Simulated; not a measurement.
# EuO (Fm-3m): phonons and vibrational spectra, part 2 of 2

The cell of EuO (Fm-3m) is at rest. What are its phonons? After the zone centre comes a 4×4×4 q mesh on a 16×16×16 k mesh.

DFT PBEsol+U, scalar-relativistic, plane waves, PAW.

So far. Step 2 (Modes at Γ): Before it was imposed, the acoustic sum rule was missed by 2.0e-4 eV/Å². Small misses are needed for a sound result but don't prove that mesh and cutoff are converged. The lowest optical mode is real, 170 cm⁻¹.

## (3) The dispersion

Stability and thermal properties need the whole zone. Linear response on a 4×4×4 q mesh gives force constants as far as a supercell of that size would.

input.yaml reads:

```yaml
crystal:
  lattice:
    - [0.0, 2.5417709283, 2.5417709283]
    - [2.5417709283, 0.0, 2.5417709283]
    - [2.5417709283, 2.5417709283, 0.0]
  atoms:
    - { symbol: Eu, position: [0.0, 0.0, 0.0], spin: 7.4 }
    - { symbol: O, position: [0.5, 0.5, 0.5] }
kpoints:
  mp_grid: { grid: [16, 16, 16] }
hamiltonian:
  xc: pbesol
  hubbard: { sites: [{ species: Eu, l: f, u_eff: 6.0 }] }
scf:
  occupations: { method: gaussian, width: 0.15 }
  convergence: { dr2_threshold: 1.0e-10 }
output:
  eigenvalues: true
  populations: true
magnetization:
  spin_polarized: true
phonons:
  method: dfpt
  qmesh: [4, 4, 4]
  temperatures: { t_max: 1000, t_step: 50 }
  qpath:
    path:
      - [[0.0, 0.0, 0.0], [0.5, 0.0, 0.5], [0.625, 0.25, 0.625]]
      - [[0.375, 0.375, 0.75], [0.0, 0.0, 0.0], [0.5, 0.5, 0.5], [0.5, 0.25, 0.75], [0.5, 0.0, 0.5]]
    npoints: 10
```

Launch:

```sh
$ dft run input.yaml --threads 4 --pin off --max-ram 14336MiB --backend cpu --events-out ev --progress --plain --runs-dir out
```

Numbers of over 12 decimals in the logs are rounded to 6 here.

The program printed:

```text
[...]
Crystal: 2 atoms, lattice volume = 32.843 Å³
Basis set: ecut = 420 eV, 645 PW (Γ), exchange–correlation on 50×50×50 points (8 copies of the dense FFT grid, shifted against one another)
Bands: 22, of which v1, the nominal top of the filled ones, is band 12 counted from 1 (11 counted from 0)
Symmetry: 48 space group operations
[...]
k-points: 145 of 4096
[...]
SCF 1 converged in 9 iterations: F = -9227.999198 eV  dr2 = 1.99e-11
[...]
Bands: 20, of which v1, the nominal top of the filled ones, is band 12 counted from 1 (11 counted from 0)
k-points: 349 of 4096 (irreducible under 8 space group operations, time reversal used)
[...]
SCF iter   2: F=-9227.999198 eV  HF=-9227.999198 eV  |F-HF|=1.46e-11  |Δ(HF+E_count)|=   7.21e-8  Δρ=2.07e-7 (↑2.06e-7 ↓2.07e-7)  dr2=1.78e-11  dr2_m=7.44e-12  M=7.000 μB ∫|m|=7.212 μB  ethr=1.00e-12  ⟨swp⟩=9.4  Hψ=76428  notcnv=0
SCF 2 converged in 2 iterations: F = -9227.999198 eV  dr2 = 1.78e-11
[...]
SCF iter   1: F=—  HF=-9227.999198 eV  |F-HF|=—  |Δ(HF+E_count)|=         —  Δρ=1.98e-7 (↑1.98e-7 ↓1.05e-7)  dr2=1.43e-11  dr2_m=4.36e-12  M=7.000 μB ∫|m|=7.212 μB  β_m=0.30  ethr=7.48e-9  ⟨swp⟩=4.3  Hψ=47625  notcnv=0
eigensolver tolerance schedule: the retry pair's looser diagonalisation over-reported the residual by 119964.03 of it (diagonalisation noise at 0.41 of the residual, at the tolerance the schedule requests for it); recorded, not acted on — ethr = c·dr2/N_el stays at c = 1.0e-1
[...]
SCF iter   2: F=-9227.999198 eV  HF=-9227.999198 eV  |F-HF|=2.36e-11  |Δ(HF+E_count)|=   4.77e-8  Δρ=2.48e-7 (↑2.48e-7 ↓2.28e-7)  dr2=2.84e-11  dr2_m=8.46e-12  M=7.000 μB ∫|m|=7.212 μB  ethr=1.00e-12  ⟨swp⟩=6.0  Hψ=20524  notcnv=0
SCF 3 converged in 2 iterations: F = -9227.999198 eV  dr2 = 2.84e-11
phonons: the bands overlap, so this run is a metal and interpolates without the dipole-dipole term. If the crystal is really an insulator or semiconductor, its LO-TO splitting is missing
[...]
NSCF: frozen V_eff on 145 k-points
[...]
DFPT response loops at q = (0, 0, 0.25) (fractional): preconditioner auto → Kerker (q_TF=auto, 2.571 Å⁻¹) (partly filled bands, converged f_vac=0.000); β = 1.00, the filter's whole step (`scf.mixing.beta` (0.30) is not read by the response loops under this deck's `scf.mixing.preconditioner`; to damp them name `kerker` or `kerker_dos`, under which they read `scf.mixing.beta`, and type it under 1.00, their step now; both keys bind the ground state too); Anderson in place of MSR1
[...]
SCF converged after 2 iterations
Magnetization: 7.0000 μB (15.0000 up, 8.0000 down)
Absolute magnetization: 7.2117 μB (∫|ρ↑−ρ↓|, with the PAW one-centre terms)
[...]
Per-site moments (μB) at R_I (Å): [(6.728196, 1.048481), (-0.090928, 1.048481)]
Free energy (F): -9227.999198 eV
[...]
Internal energy: -9227.998752 eV  (E = F + TS)
E sigma→0 (E₀):  -9227.998975 eV
Entropy (-TS):   -0.000446 eV (-0.223 meV/atom)
Fermi energy:    13.236790 eV
[...]
--- Band table (eV; the first three rows and the last of 698) ---
  k-point 0 ↑: bands = [... 8 lower, 11.8266, 12.3430, 12.3430, 12.3430, 13.1463, 13.1463, 13.1463, 14.3038, ... 4 higher]
  k-point 1 ↑: bands = [... 8 lower, 11.8323, 12.3275, 12.3275, 12.3435, 13.0526, 13.0911, 13.0911, 14.5413, ... 4 higher]
  k-point 2 ↑: bands = [... 8 lower, 11.8495, 12.2860, 12.2860, 12.3446, 12.8706, 12.9492, 12.9492, 15.1253, ... 4 higher]
  k-point 348 ↓: bands = [... 8 lower, 17.0032, 17.0032, 20.0838, 22.4933, 22.5633, 22.5633, 22.8983, 22.9263, ... 4 higher]
Occupation matrices written to <dir>
[...]
ASR residual: 1.961e-4 → 0.000e0 eV/Å²; symmetrization residual: 8.067e-8 eV/Å²
  ASR residual per site (eV/Å²): 1.54e-4 1.96e-4
  Γ frequencies (cm⁻¹): 0.00 0.00 0.00 170.38 170.38 170.38
--- Phonons (arbitrary-q DFPT): 8 irreducible q on the 4×4×4 mesh ---
  q = [0.0000, 0.0000, 0.0000] (star 1, of the zone-centre solve; hermiticity 1.04e-7, symmetrization 1.56e-12): 0.00 0.00 0.00 170.38 170.38 170.38
  q = [0.0000, 0.0000, 0.2500] (star 8, 2 solved perturbations in 2176 linear systems a pass and spin channel, the states on 816 of 4096 k-point pairs; hermiticity 2.76e-10, symmetrization 1.41e-12): 60.21 60.21 117.03 242.44 242.44 387.33
[...]
sum rule: each row above includes the acoustic sum rule's correction from the zone centre's row sums; it moved no ω² by more than (1.83 cm⁻¹)²
  mesh force constants: q→R imaginary residual 9.01e-19; ASR residual 1.961e-4 → 0.000e0 eV/Å²; symmetrization residual 1.776e-15 eV/Å²
  interpolated dispersion: 62 rows × 6 modes
  density of states and harmonic sums: on the 24×24×24 q-mesh, interpolated from the force constants of a 4×4×4 supercell (no non-analytic term)
  largest difference from the sums on the solved wave vectors: F 1.17e-2 eV, S 1.57e-5 and C_V 4.02e-6 eV/K
  zero-point energy: 0.072223 eV/cell   skipped modes (ω ≤ 0): 3   left out of the sums: 3.62e-5 of the cell's modes: C_V's classical limit lies that fraction below 3 k_B per atom; for a crystal, a wire or a layer, F and S can be off by more, and a phonons.interpolated_qmesh denser along its periods is the remedy for the sampling
--- Löwdin populations: 2 sites ---
  site symbol       q [e]    m [muB]
     0     Eu     16.4538     7.1065
     1      O      6.5150    -0.1105
  spilling = 0.001357 (of n_electrons = 23.000000)
```

Run time: 12 min. Hardware: 4 threads of Intel Xeon Platinum 8559C (Emerald Rapids), shared host; peak memory 11 GiB.

This step gave:

* lowest frequency on the path: 0 cm⁻¹
* highest frequency on the path or at a solved wavevector: 412.2 cm⁻¹
* mean frequency: 194.2 cm⁻¹
* Debye temperature (second moment): 406 K
* logarithmic mean frequency: 166.8 cm⁻¹
* lowest mode on the q mesh (acoustic modes at Γ apart): 60.21 cm⁻¹
* zero-point energy per atom: 36.11 meV
* heat capacity at 300 K: 22.87 J/(mol atoms K)
* vibrational entropy at 300 K: 31.60 J/(mol atoms K)

Frequencies (cm⁻¹) solved at each irreducible wavevector; negative means imaginary. Frequencies by wavevector, by row:

```csv
q in reciprocal lattice units,star,mode 1,mode 2,mode 3,mode 4,mode 5,mode 6
0 0 0,1,0,0,0,170.4,170.4,170.4
0 0 0.25,8,60.2,60.2,117,242.4,242.4,387.3
0 0 -0.5,4,77.3,77.3,168.6,288.8,288.8,400.5
0 0.25 0.25,6,69.8,69.8,120.4,204.6,204.6,361
0 0.25 -0.5,24,88.2,103.9,146,252.5,272.4,338.4
0 0.25 -0.25,12,77.4,101.4,144.1,243.6,282.9,373.9
0 -0.5 -0.5,3,96.1,96.1,142.6,203.2,203.2,273.7
0.25 -0.5 -0.25,6,112.9,123.1,123.1,255.2,255.2,311.3
```

Interpolated from a 4×4×4 q mesh. Phonon branches along the path, in cm⁻¹:

```
    point  branch 1  branch 2  branch 3  branch 4  branch 5  branch 6
        Γ         0         0         0       170       170       170
  halfway        70        70       120       205       205       361
        X        96        96       143       203       203       274
  halfway        96       107       139       220       242       271
        U        94       127       130       255       262       305
jump to K        94       127       130       255       262       305
  halfway        64        82       128       238       263       385
        Γ         0         0         0       170       170       170
  halfway        60        60       117       242       242       387
        L        77        77       169       289       289       400
  halfway        88       102       152       271       276       357
        W       113       123       123       255       255       311
  halfway       105       107       137       232       265       268
        X        96        96       143       203       203       274
```

The phonon branches as a text plot (rows in cm⁻¹):

```
    404 |                                    ******
    386 |                      **           *      **
    369 |      *             **  *                   *
    352 |    ** *           *              *          *
    335 |        *         *      **                   **
    318 |   *                                            ***
    301 |         **     **               *                 *
    283 |           *       ****               ********      *
    266 |  *         *******    *   *        **       ***  ******
    249 |              * ******* *       *  *            **** *
    232 |               *       **         *                 **
    215 |             **          **                           **
    198 | ************              **  * *                     *
    180 | *                          *  **
    163 |*                            **       *******
    146 |        *******    ****              *       ***     ***
    129 |      **       ****    *            *           *****
    112 |    **        **   ***  *          *          ********
     94 |        ************  *  **       *        *****     ***
     77 |   *  **            *****        *   ********
     60 |  * **                 *****    * ***
     43 |  **                     ***     *
     26 | *                          *  **
      9 |*                            ***
         Γ           X  U|K            Γ         L        W     X
```

Tetrahedra on a 24×24×24 mesh, mean over bins of 5 cm-1. Interpolated from a 4×4×4 q mesh. The phonon density of states by wavenumber; read off at these points:

| wavenumber (cm⁻¹) | phonon density of states (1/cm⁻¹/cell) |
| --- | --- |
| 2 | 1.0e-5 |
| 12 | 1.3e-4 |
| 22 | 6.0e-4 |
| 38 | 0.00237 |
| 48 | 0.00494 |
| 58 | 0.00952 |
| 68 | 0.0179 |
| 82 | 0.0459 |
| 92 | 0.0488 |
| 102 | 0.0321 |
| 112 | 0.0219 |
| 122 | 0.0132 |
| 138 | 0.0377 |
| 142 | 0.0497 |
| 148 | 0.0242 |
| 158 | 0.0102 |
| 168 | 0.00181 |
| 178 | 5.6e-4 |
| 192 | 0.00154 |
| 202 | 0.00487 |
| 212 | 0.0123 |
| 222 | 0.0144 |
| 238 | 0.0203 |
| 248 | 0.0269 |
| 258 | 0.0313 |
| 262 | 0.0372 |
| 268 | 0.0328 |
| 278 | 0.0321 |
| 292 | 0.00332 |
| 302 | 0.00427 |
| 312 | 0.00654 |
| 322 | 0.00716 |
| 332 | 0.00772 |
| 348 | 0.00881 |
| 358 | 0.0103 |
| 368 | 0.0117 |
| 378 | 0.0116 |
| 392 | 0.0076 |
| 402 | 0.0045 |
| 412 | 2.6e-4 |

The partial phonon density of states has structure finer than the step of the table below, so its rows give means over 10 cm⁻¹, whole bins alone (the curve runs from -10 to 434 cm⁻¹). Peaks (cm⁻¹: height): Eu 90.6: 0.0477, 140.8: 0.0443; O 266.5: 0.0360, 367.1: 0.0115.

Phonopy on the run's constants, 19x19x19 mesh, Gaussian sigma 3.2 cm-1. Interpolated from a 4×4×4 q mesh. Table of partial phonon density of states by wavenumber; means over each step; values in 1/cm⁻¹/cell:

```csv
wavenumber (cm⁻¹),Eu,O
0,3.3e-5,0
10,9.2e-5,6.7e-6
20,4.6e-4,4.1e-5
30,0.00137,1.0e-4
40,0.00282,1.5e-4
50,0.00597,2.4e-4
60,0.0112,3.0e-4
70,0.0228,3.6e-4
80,0.0410,3.3e-4
90,0.0468,3.5e-4
100,0.0375,3.0e-4
110,0.0242,2.1e-4
120,0.0160,2.1e-4
130,0.0168,2.8e-4
140,0.0382,4.2e-4
150,0.0214,2.3e-4
160,0.00833,6.2e-5
170,0.00160,1.8e-4
180,6.5e-5,6.6e-4
190,9.0e-5,0.00127
200,2.0e-4,0.00443
210,3.5e-4,0.0113
220,3.1e-4,0.0122
230,3.3e-4,0.0177
240,2.7e-4,0.0214
250,2.3e-4,0.0280
260,1.4e-4,0.0325
270,9.8e-5,0.0334
280,8.6e-5,0.0307
290,3.4e-5,0.0131
300,4.3e-5,0.00387
310,3.1e-5,0.00589
320,4.7e-5,0.00659
330,7.9e-5,0.00778
340,7.4e-5,0.00797
350,1.0e-4,0.00881
360,1.9e-4,0.0107
370,2.1e-4,0.0112
380,2.5e-4,0.0110
390,2.0e-4,0.00861
400,1.2e-4,0.00537
410,4.9e-5,0.00175
420,1.2e-6,5.5e-5
```

Second derivatives of the energy by pair, one row for each kind of neighbour of each atom listed. Each entry sums the pair over the periodic images of the supercell that the q mesh stands for, and in a polar crystal it holds the long-range dipole part too. Force constants by pair, by row:

```
atom  neighbour  distance (Å)  third of the trace (eV/Å²)  along the pair's line (eV/Å²)
 Eu1     itself             0                       7.047                              –
 Eu1          O         2.542                     -0.5499                        -0.5224
 Eu1         Eu         3.595                      -0.294                         -1.698
 Eu1          O         4.402                     -0.0037                         0.2597
 Eu1         Eu         5.084                     -0.1177                        -0.4942
 Eu1          O         5.684                      0.0434                         0.2333
 Eu1         Eu         6.226                     -0.0225                        -0.1237
 Eu1         Eu         7.189                     -0.0401                        -0.1754
  O2     itself             0                       4.871                              –
  O2         Eu         2.542                     -0.5499                        -0.5224
  O2          O         3.595                     -0.0268                        -0.5824
  O2         Eu         4.402                     -0.0037                         0.2597
  O2          O         5.084                      -0.307                        -0.8431
  O2         Eu         5.684                      0.0434                         0.2333
  O2          O         6.226                     -0.0115                        -0.0904
  O2          O         7.189                     -0.0373                        -0.1756
```

Harmonic thermodynamic functions per atom, from the density of states. Interpolated from a 4×4×4 q mesh. Thermodynamic functions, by row:

| T (K) | F_vib (meV/atom) | S (J/mol-atom/K) | C_V (J/mol-atom/K) |
| --- | --- | --- | --- |
| 0 | 36.11 | 0 | 0 |
| 50 | 35.62 | 3.308 | 6.735 |
| 100 | 32.06 | 10.44 | 14.13 |
| 200 | 14.55 | 22.72 | 20.75 |
| 300 | -13.84 | 31.6 | 22.87 |
| 400 | -50.22 | 38.31 | 23.73 |
| 500 | -92.79 | 43.66 | 24.15 |
| 600 | -140.4 | 48.09 | 24.39 |
| 700 | -192.2 | 51.86 | 24.53 |
| 800 | -247.7 | 55.14 | 24.63 |
| 900 | -306.4 | 58.04 | 24.69 |
| 1000 | -367.9 | 60.65 | 24.74 |

Harmonic mean-square displacement, third of the trace. Interpolated from a 4×4×4 q mesh. Mean square displacements, by row:

```
T (K)  Eu1 U_eq (Å²)  O2 U_eq (Å²)
    0        0.00116       0.00395
  100         0.0022       0.00439
  300        0.00593        0.0079
  600        0.01173       0.01458
```

Symmetry leaves 8 wavevectors to solve. The lowest mode among them, the acoustic zeros apart, lies at q = (0, 0, 0.25) and is real, 60.2 cm⁻¹.

## (4) Results

```
space group (within 0.01 Å)                             : Fm-3m
volume per atom                                         : 16.4 Å³
electronic character                                    : no gap on this mesh
highest optical mode at the zone centre (no LO-TO term) : 170 cm⁻¹
lowest optical zone-centre mode                         : 170 cm⁻¹
lowest mode on the q mesh (acoustic modes at Γ apart)   : 60.2 cm⁻¹
highest frequency on the path or at a solved wavevector : 412 cm⁻¹
zero-point energy per atom                              : 36.1 meV
heat capacity at 300 K                                  : 22.9 J/(mol atoms K)
vibrational entropy at 300 K                            : 31.6 J/(mol atoms K)
Debye temperature (second moment)                       : 406 K
imaginary modes on the 4×4×4 q mesh                     : none
net magnetic moment of the cell as run                  : 7.00 μB
```

**Reading.** The structure is a minimum as far as tested: no mode is imaginary at the 8 irreducible wavevectors of the 4×4×4 mesh, and the softest away from the acoustic zeros lies at 60 cm⁻¹. The optical modes at Γ form one degenerate level at 170 cm⁻¹. The highest mode in this list at Γ, 170.4 cm⁻¹, is mostly motion of O (90 % of the kinetic energy). The ferromagnetic order comes from parallel starting moments and need not be the ground state. With no gap, or one that is small against the smearing, the frequencies hang on the k mesh and the smearing, most of all near Kohn anomalies. A semilocal functional can close a gap that the real compound would have, so the metallic treatment may be an artefact of the level. Spin-orbit coupling is left out, which can matter for the heavy elements here. These are harmonic frequencies at zero temperature: anharmonic shifts, linewidths and thermal expansion are left out.

[Logs are printed without paths, hosts, clocks, repeated set-up lines and the standing remarks that a program may print on its own settings, such as how far it seeks lower states.]

[Hosts, paths, dates, database ids (printed as entryN), source tags and the programs' standing remarks are cut or masked in the printed files.]
